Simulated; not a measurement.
## TiSeS (model structure): what the settings do to the optical spectrum

Settings are changed, step by step, from a base run on TiSeS (model structure). The cell was made here by substitution or stacking, whether or not such a phase is known.

Program: an electronic-structure code. Level of theory: DFT, PBE, plane-wave PAW, default files, scalar-relativistic, independent-particle optical response without local fields. Results are calculated unless marked as measured.

**1. The starting structure**

The cell holds 3 atoms: 1 Se, 1 Ti and 1 S. Cell: a = 3.470 Å, b = 6.011 Å, c = 30.041 Å, α = 90.0°, β = 90.0°, γ = 30.0°. The S of the upper face replaced by Se in a single layer of TiS2. Vacuum lies along c. The height across the vacuum is the one that the program set for its solve, not the one typed.

**2. Relaxation**

Spectra hang on bond lengths, so the cell is first brought to its minimum.

This step: DFT, PBE, plane-wave PAW, default files, scalar-relativistic, relaxation.

input.yaml reads:

```yaml
crystal:
  lattice:
    - [3.47031445, 0.0, 0.0]
    - [5.20547166, 3.00538046, 0.0]
    - [0.0, 0.0, 19.01053585]
  atoms:
    - { symbol: Se, position: [0.0, 0.33333333, 0.58206975] }
    - { symbol: Ti, position: [0.0, 0.0, 0.5] }
    - { symbol: S, position: [0.0, 0.33333333, 0.41793025] }
  periodic: [true, true, false]
kpoints:
  mp_grid: { grid: [15, 15, 1] }
scf:
  occupations: { method: fermi_dirac, width: 0.05 }
hamiltonian:
  xc: pbe
  pseudopotentials: { kind: paw }
output:
  forces: true
  stress: true
relax:
  f_tol: 0.02
  max_steps: 50
  cell: {}
```

Run with:

```sh
dft run input.yaml --threads 4 --pin off --max-ram 8192MiB --backend cpu --events-out ev --progress --plain --runs-dir out
```

Numbers of over 12 decimals in the logs are rounded to 6 here.

Log:

```text
[...]
F+E_penalty+E_count = -8874.07965497 eV   max|allowed force component| = 1.782e-2 eV/Å   (the final SCF, on the basis selected at the relaxed cell)
  cell:  # Å, volume = 304.4167 Å³
    - [3.420688, 8.53640932661605e-9, 0]
    - [5.131032, 2.962403, 0]
    - [0, 0, 30.040760]
  atoms:
    - { symbol: Se, position: [0, 0.333333, 0.369906] }
    - { symbol: Ti, position: [-2.5510167707060816e-18, 7.401486844322395e-17, 0.313181] }
    - { symbol: S, position: [0, 0.333333, 0.266151] }
[key lines of the parts left out:]
SCF converged after 7 iterations
Free energy (F): -8874.079655 eV
Fermi energy:    -6.002865 eV
P = ½ c Tr σ = -0.0311 N/m
```

Run time: 21 s. Hardware: 4 threads of Intel Xeon Platinum 8375C at 2.90GHz (Ice Lake), shared host; peak memory 0.78 GiB; 81 s of CPU time.

With the open boundary the program solves in a cell lengthened to 30.0 Å along the normal; volumes below are of that cell.

Step by step:

| step | energy less that of the first step (eV) | largest force component (eV/Å) | volume (Å³) |
| --- | --- | --- | --- |
| 1 | 0.0000 | 1.7975 | 313.31 |
| 2 | -0.1490 | 0.2180 | 305.35 |
| 3 | -0.1483 | 0.2372 | 305.52 |
| 4 | -0.1519 | 0.0178 | 304.42 |
| 5* | -0.1518 | 0.0178 | 304.42 |

Relaxation steps marked * repeat the geometry before them on a plane-wave basis chosen anew for their cell, so energy and pressure can jump there. Relaxation step 3 was tried and not accepted.

The run keeps the 6 symmetry operations that it works with, so distortions that break them were not tested.

```
cell as run  before  after  change
      a (Å)   3.470  3.421  -1.4 %
      b (Å)   6.011  5.925  -1.4 %
```

The atoms that moved most (Å, along periodic axes as changes of fractional coordinates times the final cell, across vacuum about the mean position):

```csv
atom,dx,dy,dz,length
Ti2,0.000,0.000,-0.097,0.097
S3,0.000,0.000,0.050,0.050
Se1,0.000,0.000,0.047,0.047
```

The relaxed structure:

```xyz
3
Lattice="3.4207 0.0000 0.0000 5.1310 2.9624 0.0000 0.0000 0.0000 30.0408" Properties=species:S:1:pos:R:3
Se    1.7103    0.9875   11.1123
Ti    0.0000    0.0000    9.4082
S     1.7103    0.9875    7.9954
```

The relaxation ends with a largest force component of 0.018 eV/Å.

**3. Spectrum**

With the density converged, the vertical transitions are summed over the zone.

This step: DFT, PBE, plane-wave PAW, default files, scalar-relativistic, independent-particle optical response without local fields.

input.yaml reads:

```yaml
crystal:
  lattice:
    - [3.4206877955, 8.5e-09, 0.0]
    - [5.1310316858, 2.9624025421, 0.0]
    - [0.0, 0.0, 30.0407596983]
  atoms:
    - { symbol: Se, position: [0.0, 0.3333333333, 0.3699058009] }
    - { symbol: Ti, position: [0.0, 0.0, 0.3131807234] }
    - { symbol: S, position: [0.0, 0.3333333333, 0.2661505809] }
  periodic: [true, true, false]
kpoints:
  mp_grid: { grid: [15, 15, 1] }
scf:
  occupations: { method: fixed }
hamiltonian:
  xc: pbe
  pseudopotentials: { kind: paw }
output:
  optics:
    e_range: [0, 12]
    de: 0.05
    sigma: 0.1
    nscf_kmesh: { grid: [27, 27, 1] }
    bands: { spectra_wanted_up_to: 12 }
```

Log:

```text
[...]
Crystal: 3 atoms, lattice volume = 304.417 Å³
Basis set: ecut = 420 eV, 5921 PW (Γ)
Bands: 21, of which v1, the nominal top of the filled ones, is band 17 counted from 1 (16 counted from 0)
[...]
k-points: 27 of 225 (time reversal used)
[...]
SCF 1 converged in 14 iterations: F = -8874.079645 eV  dr2 = 8.07e-12
[...]
SCF converged after 14 iterations
Free energy (F): -8874.079645 eV
[...]
Fermi energy:    -6.262922 eV
[...]
(head of the table of spectra)
# eps_inf(xx yy zz) = 4.464232 4.464232 2.796513
# eps_inf_bands = all
# eps_inf_summed_bands(xx yy zz) = 4.451068 4.451068 2.783922
# eps_inf_completed(xx yy zz) = 4.464232 4.464232 2.796513
# k_sum = mesh_cells
# eps2_relative_error = 0.0086
# eps_inf_relative_error = 0.0040
# f_sum_n_eff(xx yy zz) = 17.620714 17.620714 17.658734 of n_electrons = 34.000000
# f_sum_n_eff_momentum_only(xx yy zz) = 17.341423 17.341423 17.376285
# n_bands = 51
# n_bands_set_by = photon_energy
# valid_up_to_ev = 15.939456
# evaluated_top_ev = 77.100000
# all_electron_strengths = true
# band_completion = completed
# lanczos_steps = 7
# wanted_up_to_ev = 12.000000
# change_inside_cells = 0.0002 (estimated)
```

The job ended after 56 s (4 threads; peak memory 1.9 GiB; 3.6 min of CPU time).

Numbers from this step:

| Quantity | Value |
| --- | --- |
| static polarisability along x | 8.281 Å |
| onset (0.5 % absorbance, or the direct gap if higher) | 0.9456 eV |
| strongest absorbance peak | 3.633 eV |
| peak absorbance | 18.24 % |
| least direct gap on the mesh | 0.9456 eV |
| bands summed | 51 |
| spectra valid up to | 15.94 eV |
| program's estimate of the k-sum error in Im epsilon | 0.86 % |
| electrons in the f-sum | 17.62 |

The absorbance of the free sheet, E ∥ x or y has structure finer than the step of the table below, so its rows give means over 0.25 eV, whole bins alone (the curve runs from 0 to 12 eV). Peaks (eV: height): 1.050: 9.44, 3.000: 17.7, 3.650: 18.2, 4.500: 15.3, 5.500: 14.7, 9.150: 16.4, 11.650: 11.9.

Absorbance of the free sheet, E ∥ x or y against photon energy; means over each step:

| photon energy (eV) | absorbance of the free sheet, E ∥ x or y (%) |
| --- | --- |
| 0.50 | 0 |
| 0.75 | 0.498 |
| 1.00 | 7.49 |
| 1.25 | 5.79 |
| 1.50 | 3.57 |
| 1.75 | 2.55 |
| 2.00 | 0.640 |
| 2.25 | 0.774 |
| 2.50 | 3.04 |
| 2.75 | 11.1 |
| 3.00 | 16.6 |
| 3.25 | 13.5 |
| 3.50 | 15.2 |
| 3.75 | 16.7 |
| 4.00 | 14.9 |
| 4.25 | 12.8 |
| 4.50 | 13.9 |
| 4.75 | 8.84 |
| 5.00 | 9.31 |
| 5.25 | 10.5 |
| 5.50 | 13.6 |
| 5.75 | 7.96 |
| 6.00 | 4.38 |
| 6.25 | 3.46 |
| 6.50 | 2.87 |
| 6.75 | 3.63 |
| 7.00 | 4.47 |
| 7.25 | 4.51 |
| 7.50 | 3.01 |
| 7.75 | 2.51 |
| 8.00 | 6.78 |
| 8.25 | 9.70 |
| 8.50 | 9.57 |
| 8.75 | 9.56 |
| 9.00 | 14.0 |
| 9.25 | 15.0 |
| 9.50 | 13.6 |
| 9.75 | 13.9 |
| 10.00 | 14.3 |
| 10.25 | 12.0 |
| 10.50 | 9.90 |
| 10.75 | 10.6 |
| 11.00 | 10.5 |
| 11.25 | 10.2 |
| 11.50 | 10.8 |
| 11.75 | 11.2 |

**4. Uniaxial strain, x +2.0 %**

How does the response follow a deformation of the cell?

input.yaml, the sections that differ from step 3:

```yaml
crystal:
  lattice:
    - [3.4891015514, 8.5e-09, 0.0]
    - [5.2336523195, 2.9624025421, 0.0]
    - [0.0, 0.0, 30.0407596983]
  atoms:
    - { symbol: Se, position: [0.0, 0.3333333333, 0.3699058009] }
    - { symbol: Ti, position: [0.0, 0.0, 0.3131807234] }
    - { symbol: S, position: [0.0, 0.3333333333, 0.2661505809] }
  periodic: [true, true, false]
output:
  optics:
    e_range: [0, 12]
    de: 0.05
    sigma: 0.1
    nscf_kmesh: { grid: [28, 28, 1] }
    bands: { spectra_wanted_up_to: 12 }
# kpoints, scf, hamiltonian: as in step 3
```

Log:

```text
[...]
Crystal: 3 atoms, lattice volume = 310.505 Å³
Basis set: ecut = 420 eV, 6073 PW (Γ)
Bands: 21, of which v1, the nominal top of the filled ones, is band 17 counted from 1 (16 counted from 0)
[...]
k-points: 64 of 225 (time reversal used)
[...]
SCF 1 converged in 14 iterations: F = -8874.068053 eV  dr2 = 4.85e-12
[...]
SCF converged after 14 iterations
Free energy (F): -8874.068053 eV
[...]
Fermi energy:    -6.295953 eV
[...]
(head of the table of spectra)
# eps_inf(xx yy zz) = 4.145543 4.384758 2.777786
# eps_inf_bands = all
# eps_inf_summed_bands(xx yy zz) = 4.132221 4.371513 2.765062
# eps_inf_completed(xx yy zz) = 4.145543 4.384758 2.777786
# k_sum = mesh_cells
# eps2_relative_error = 0.0060
# eps_inf_relative_error = 0.0039
# f_sum_n_eff(xx yy zz) = 17.576642 17.589448 17.616955 of n_electrons = 34.000000
# f_sum_n_eff_momentum_only(xx yy zz) = 17.303707 17.304839 17.338206
# n_bands = 51
# n_bands_set_by = photon_energy
# valid_up_to_ev = 15.825469
# evaluated_top_ev = 77.000000
# all_electron_strengths = true
# band_completion = completed
# lanczos_steps = 8
# wanted_up_to_ev = 12.000000
# change_inside_cells = 0.0004 (estimated)
```

Run time: 2.6 min. Hardware: 4 threads; peak memory 3.7 GiB.

Numbers from this step:

- static polarisability along x: 7.520 Å
- onset (0.5 % absorbance, or the direct gap if higher): 0.9436 eV
- strongest absorbance peak: 3.575 eV
- peak absorbance: 17.85 %
- least direct gap on the mesh: 0.9436 eV
- spectra valid up to: 15.83 eV
- program's estimate of the k-sum error in Im epsilon: 0.6 %
- electrons in the f-sum: 17.58

The atoms keep their fractional positions in the strained cell; they aren't relaxed.

The static polarisability goes from 8.28 to 7.52 Å, the least direct gap goes from 0.946 to 0.944 eV, the onset goes from 0.946 to 0.944 eV and the strongest peak goes from 3.63 to 3.58 eV, at 2.7 times the base run's time.

**5. Scissors of 1.5 eV**

A scissors shift moves all empty bands up rigidly, as a cheap stand-in for the quasiparticle correction.

input.yaml, the sections that differ from step 4:

```yaml
crystal:
  lattice:
    - [3.4206877955, 8.5e-09, 0.0]
    - [5.1310316858, 2.9624025421, 0.0]
    - [0.0, 0.0, 30.0407596983]
  atoms:
    - { symbol: Se, position: [0.0, 0.3333333333, 0.3699058009] }
    - { symbol: Ti, position: [0.0, 0.0, 0.3131807234] }
    - { symbol: S, position: [0.0, 0.3333333333, 0.2661505809] }
  periodic: [true, true, false]
output:
  optics:
    e_range: [0, 12]
    de: 0.05
    sigma: 0.1
    scissors: 1.5
    nscf_kmesh: { grid: [27, 27, 1] }
    bands: { spectra_wanted_up_to: 12 }
# kpoints, scf, hamiltonian: as in step 4
```

Log:

```text
[...]
Crystal: 3 atoms, lattice volume = 304.417 Å³
Basis set: ecut = 420 eV, 5921 PW (Γ)
Bands: 21, of which v1, the nominal top of the filled ones, is band 17 counted from 1 (16 counted from 0)
[...]
k-points: 27 of 225 (time reversal used)
[...]
SCF 1 converged in 14 iterations: F = -8874.079645 eV  dr2 = 8.07e-12
[...]
SCF converged after 14 iterations
Free energy (F): -8874.079645 eV
[...]
Fermi energy:    -6.262922 eV
[...]
(head of the table of spectra)
# eps_inf(xx yy zz) = 3.063207 3.063207 2.284597
# eps_inf_bands = all
# eps_inf_summed_bands(xx yy zz) = 3.045954 3.045954 2.268177
# eps_inf_completed(xx yy zz) = 3.063207 3.063207 2.284597
# k_sum = mesh_cells
# eps2_relative_error = 0.0085
# eps_inf_relative_error = 0.0039
# f_sum_n_eff(xx yy zz) = 17.205187 17.205187 17.266999 of n_electrons = 34.000000
# f_sum_n_eff_momentum_only(xx yy zz) = 16.863319 16.863319 16.930892
# n_bands = 44
# n_bands_set_by = photon_energy
# valid_up_to_ev = 15.523389
# evaluated_top_ev = 75.700000
# all_electron_strengths = true
# band_completion = completed
# lanczos_steps = 9
# wanted_up_to_ev = 12.000000
# change_inside_cells = 0.0005 (estimated)
```

Run time: 51 s. Hardware: 4 threads; peak memory 1.8 GiB.

This step gave:

```
static polarisability along x                         : 4.932 Å
onset (0.5 % absorbance, or the direct gap if higher) : 2.446 eV
strongest absorbance peak                             : 4.509 eV
peak absorbance                                       : 24.08 %
least direct gap on the mesh                          : 2.446 eV
bands summed                                          : 44
spectra valid up to                                   : 15.52 eV
program's estimate of the k-sum error in Im epsilon   : 0.85 %
electrons in the f-sum                                : 17.21
```

The absorbance of the free sheet has structure finer than the step of the table below, so its rows give means over 0.5 eV, whole bins alone (the curve runs from 0 to 12 eV). Peaks (eV: height): base run 1.05: 9.44, 3.00: 17.7, 3.65: 18.2, 4.50: 15.3, 5.50: 14.7, 9.15: 16.4, 11.65: 11.9; scissors of 1.5 eV 2.55: 20.0, 4.50: 24.1, 5.15: 23.7, 5.95: 19.3, 7.00: 17.9, 10.65: 18.5.

The runs together. Table of absorbance of the free sheet by photon energy; means over each step:

```csv
photon energy (eV),base run (%),scissors of 1.5 eV (%)
0.5,0.00297,0
1.0,5.71,0
1.5,3.77,0
2.0,0.882,0.00893
2.5,4.07,12.4
3.0,15.2,7.33
3.5,15.1,1.56
4.0,14.7,6.13
4.5,12.5,21.0
5.0,9.27,20.0
5.5,12.0,19.0
6.0,4.63,15.9
6.5,3.02,11.7
7.0,4.32,14.7
7.5,3.18,5.71
8.0,6.53,3.69
8.5,9.51,5.19
9.0,13.5,3.79
9.5,13.7,7.63
10.0,14.0,11.0
10.5,10.4,15.3
11.0,10.5,15.5
11.5,10.8,15.7
```

The static polarisability goes from 8.28 to 4.93 Å, the least direct gap goes from 0.946 to 2.45 eV, the onset goes from 0.946 to 2.45 eV and the strongest peak, at 3.63 eV before, now lies at 4.51 eV, at about the same cost.

**6. A changed input**

In this try the input is made faulty on purpose, to show what that does.

Edit input.yaml of step 5 so:

```diff
@@ -14,2 +14,3 @@
   occupations: { method: fixed }
+  max_iter: 60
 hamiltonian:
@@ -19,6 +20,5 @@
   optics:
-    e_range: [0, 12]
+    e_range: [10, 10]
     de: 0.05
     sigma: 0.1
-    scissors: 1.5
     nscf_kmesh: { grid: [27, 27, 1] }
```

Log:

```text
Error: invalid value for `output.optics.e_range`: [10, 10] eV must be finite with min < max
```

Wall time 0.05 s (4 threads); peak memory 0.1 GiB.

The run ended with an error.

The program's message: “Error: invalid value for `output.optics.e_range`: [10, 10] eV must be finite with min < max”

The change that led to it: output.optics.e_range = [10, 10].

The cure is to go back to the base run's input.

(Continued in part 2 of 2.)

[Logs are printed without paths, hosts, clocks, repeated set-up lines and the standing remarks that a program may print on its own settings, such as how far it seeks lower states.]

[Hosts, paths, dates, database ids (printed as entryN), source tags and the programs' standing remarks are cut or masked in the printed files.]
